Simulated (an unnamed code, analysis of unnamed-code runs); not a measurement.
## N on an O site in ZnO: charge-transition level, PBE: cost of one run

unnamed code; plane-wave PAW DFT, PBE; relaxation of all atoms of a defect supercell. The cell holds 72 atoms.

relax0/input.yaml

```yaml
relax:
  f_tol: 0.02
  max_steps: 80
  random_displacement: { amplitude: 0.1, seed: 594 }
crystal:
  lattice:
    - [9.83855992, 0.0, 0.0]
    - [-4.91927996, 8.52044283, 0.0]
    - [0.0, 0.0, 10.58650209]
  atoms:
    - { symbol: Zn, position: [0.111111111, 0.222222222, 0.249983552] }
    - { symbol: Zn, position: [0.222222222, 0.111111111, -1.6448e-05] }
    - { symbol: O, position: [0.222222222, 0.111111111, 0.189521448] }
    - { symbol: O, position: [0.111111111, 0.222222222, 0.439521448] }
    - { symbol: Zn, position: [0.111111111, 0.222222222, 0.749983552] }
    - { symbol: Zn, position: [0.222222222, 0.111111111, 0.499983552] }
    - { symbol: O, position: [0.222222222, 0.111111111, 0.689521448] }
    - { symbol: O, position: [0.111111111, 0.222222222, 0.939521448] }
    - { symbol: Zn, position: [0.111111111, 0.555555556, 0.249983552] }
    - { symbol: Zn, position: [0.222222222, 0.444444444, -1.6448e-05] }
    - { symbol: O, position: [0.222222222, 0.444444444, 0.189521448] }
    - { symbol: O, position: [0.111111111, 0.555555556, 0.439521448] }
    - { symbol: Zn, position: [0.111111111, 0.555555556, 0.749983552] }
    - { symbol: Zn, position: [0.222222222, 0.444444444, 0.499983552] }
    - { symbol: O, position: [0.222222222, 0.444444444, 0.689521448] }
    - { symbol: O, position: [0.111111111, 0.555555556, 0.939521448] }
    - { symbol: Zn, position: [0.111111111, 0.888888889, 0.249983552] }
    - { symbol: Zn, position: [0.222222222, 0.777777778, -1.6448e-05] }
    - { symbol: O, position: [0.222222222, 0.777777778, 0.189521448] }
    - { symbol: O, position: [0.111111111, 0.888888889, 0.439521448] }
    - { symbol: Zn, position: [0.111111111, 0.888888889, 0.749983552] }
    - { symbol: Zn, position: [0.222222222, 0.777777778, 0.499983552] }
    - { symbol: O, position: [0.222222222, 0.777777778, 0.689521448] }
    - { symbol: O, position: [0.111111111, 0.888888889, 0.939521448] }
    - { symbol: Zn, position: [0.444444444, 0.222222222, 0.249983552] }
    - { symbol: Zn, position: [0.555555556, 0.111111111, -1.6448e-05] }
    - { symbol: O, position: [0.555555556, 0.111111111, 0.189521448] }
    - { symbol: O, position: [0.444444444, 0.222222222, 0.439521448] }
    - { symbol: Zn, position: [0.444444444, 0.222222222, 0.749983552] }
    - { symbol: Zn, position: [0.555555556, 0.111111111, 0.499983552] }
    - { symbol: O, position: [0.555555556, 0.111111111, 0.689521448] }
    - { symbol: O, position: [0.444444444, 0.222222222, 0.939521448] }
    - { symbol: Zn, position: [0.444444444, 0.555555556, 0.249983552] }
    - { symbol: Zn, position: [0.555555556, 0.444444444, -1.6448e-05] }
    - { symbol: O, position: [0.555555556, 0.444444444, 0.189521448] }
    - { symbol: "N", position: [0.444444444, 0.555555556, 0.439521448] }
    - { symbol: Zn, position: [0.444444444, 0.555555556, 0.749983552] }
    - { symbol: Zn, position: [0.555555556, 0.444444444, 0.499983552] }
    - { symbol: O, position: [0.555555556, 0.444444444, 0.689521448] }
    - { symbol: O, position: [0.444444444, 0.555555556, 0.939521448] }
    - { symbol: Zn, position: [0.444444444, 0.888888889, 0.249983552] }
    - { symbol: Zn, position: [0.555555556, 0.777777778, -1.6448e-05] }
    - { symbol: O, position: [0.555555556, 0.777777778, 0.189521448] }
    - { symbol: O, position: [0.444444444, 0.888888889, 0.439521448] }
    - { symbol: Zn, position: [0.444444444, 0.888888889, 0.749983552] }
    - { symbol: Zn, position: [0.555555556, 0.777777778, 0.499983552] }
    - { symbol: O, position: [0.555555556, 0.777777778, 0.689521448] }
    - { symbol: O, position: [0.444444444, 0.888888889, 0.939521448] }
    - { symbol: Zn, position: [0.777777778, 0.222222222, 0.249983552] }
    - { symbol: Zn, position: [0.888888889, 0.111111111, -1.6448e-05] }
    - { symbol: O, position: [0.888888889, 0.111111111, 0.189521448] }
    - { symbol: O, position: [0.777777778, 0.222222222, 0.439521448] }
    - { symbol: Zn, position: [0.777777778, 0.222222222, 0.749983552] }
    - { symbol: Zn, position: [0.888888889, 0.111111111, 0.499983552] }
    - { symbol: O, position: [0.888888889, 0.111111111, 0.689521448] }
    - { symbol: O, position: [0.777777778, 0.222222222, 0.939521448] }
    - { symbol: Zn, position: [0.777777778, 0.555555556, 0.249983552] }
    - { symbol: Zn, position: [0.888888889, 0.444444444, -1.6448e-05] }
    - { symbol: O, position: [0.888888889, 0.444444444, 0.189521448] }
    - { symbol: O, position: [0.777777778, 0.555555556, 0.439521448] }
    - { symbol: Zn, position: [0.777777778, 0.555555556, 0.749983552] }
    - { symbol: Zn, position: [0.888888889, 0.444444444, 0.499983552] }
    - { symbol: O, position: [0.888888889, 0.444444444, 0.689521448] }
    - { symbol: O, position: [0.777777778, 0.555555556, 0.939521448] }
    - { symbol: Zn, position: [0.777777778, 0.888888889, 0.249983552] }
    - { symbol: Zn, position: [0.888888889, 0.777777778, -1.6448e-05] }
    - { symbol: O, position: [0.888888889, 0.777777778, 0.189521448] }
    - { symbol: O, position: [0.777777778, 0.888888889, 0.439521448] }
    - { symbol: Zn, position: [0.777777778, 0.888888889, 0.749983552] }
    - { symbol: Zn, position: [0.888888889, 0.777777778, 0.499983552] }
    - { symbol: O, position: [0.888888889, 0.777777778, 0.689521448] }
    - { symbol: O, position: [0.777777778, 0.888888889, 0.939521448] }
  host:
    repeats: [3, 3, 2]
    atoms:
      - { symbol: Zn, position: [0.333333333, 0.666666667, 0.499967103] }
      - { symbol: Zn, position: [0.666666667, 0.333333333, -3.2897e-05] }
      - { symbol: O, position: [0.666666667, 0.333333333, 0.379042897] }
      - { symbol: O, position: [0.333333333, 0.666666667, 0.879042897] }
basis:
  ecutwfc: 420
  xc_grid: 2
hamiltonian:
  xc: pbe
kpoints:
  mp_grid: { grid: [1, 1, 1], shift: [0.25, 0.25, 0.25] }
magnetization:
  spin_polarized: true
  initial_magnetization: 1
  spin_locking: { lock_magnetization: hard }
scf:
  occupations: { method: fermi_dirac, width: 0.01 }
  max_iter: 120
output:
  forces: true
  charged_corrections:
    epsilon: [5.21, 5.21, 5.27]
    static_epsilon: [10.56, 10.56, 11.59]
    defect_position: [0.444444, 0.555556, 0.439521]
checkpoint:
  write: "../relax0.run"
  compress: false
  write_wavefunctions: true
  write_every: 100000
```

Run with:

```console
$ dft run input.yaml --threads 4 --pin off --max-ram 7536MiB --backend cpu --events-out ev --progress --plain --runs-dir out
```

For reference, a run of the same kind (72 atoms, 1 k-point, 396 bands and 17,351 plane waves; 43 SCF cycles) took 2.6 min and 2.2 GiB on the same hardware.

**Question.** How long does this run take on 4 threads of Arm Neoverse V1, shared host, and how much memory does it need?

A cutoff of 420 eV is a sphere of radius 10.5 Å⁻¹, so a cell of 887 Å³ holds about V·G³/6π² = 17,344 plane waves. The run has 1 k-point, 396 bands, 17,351 plane waves and two spins. Taking the work of a cycle as k-points × spins × bands × plane waves, that is 2 times the reference, or 5.1 min at the reference's 43 cycles. The run needed 71 SCF cycles over 6 ionic steps, which makes it about 8.4 min. One copy of the wavefunctions takes 0.2 GiB at 16 bytes a coefficient, against 0.1 GiB in the reference; grids, projectors and work arrays come on top. Measured: about 7.9 min, with a peak of 4 GiB. The estimate holds within 25 %.

[Logs are printed without paths, hosts, clocks, repeated set-up lines and the standing remarks that a program may print on its own settings, such as how far it seeks lower states.]

[Hosts, paths, dates, database ids (printed as entryN), source tags and the programs' standing remarks are cut or masked in the printed files.]

[For some hosts the program warned that the k-mesh of the response run may be too coarse for force constants and the static dielectric constant; such warnings are not shown here.]
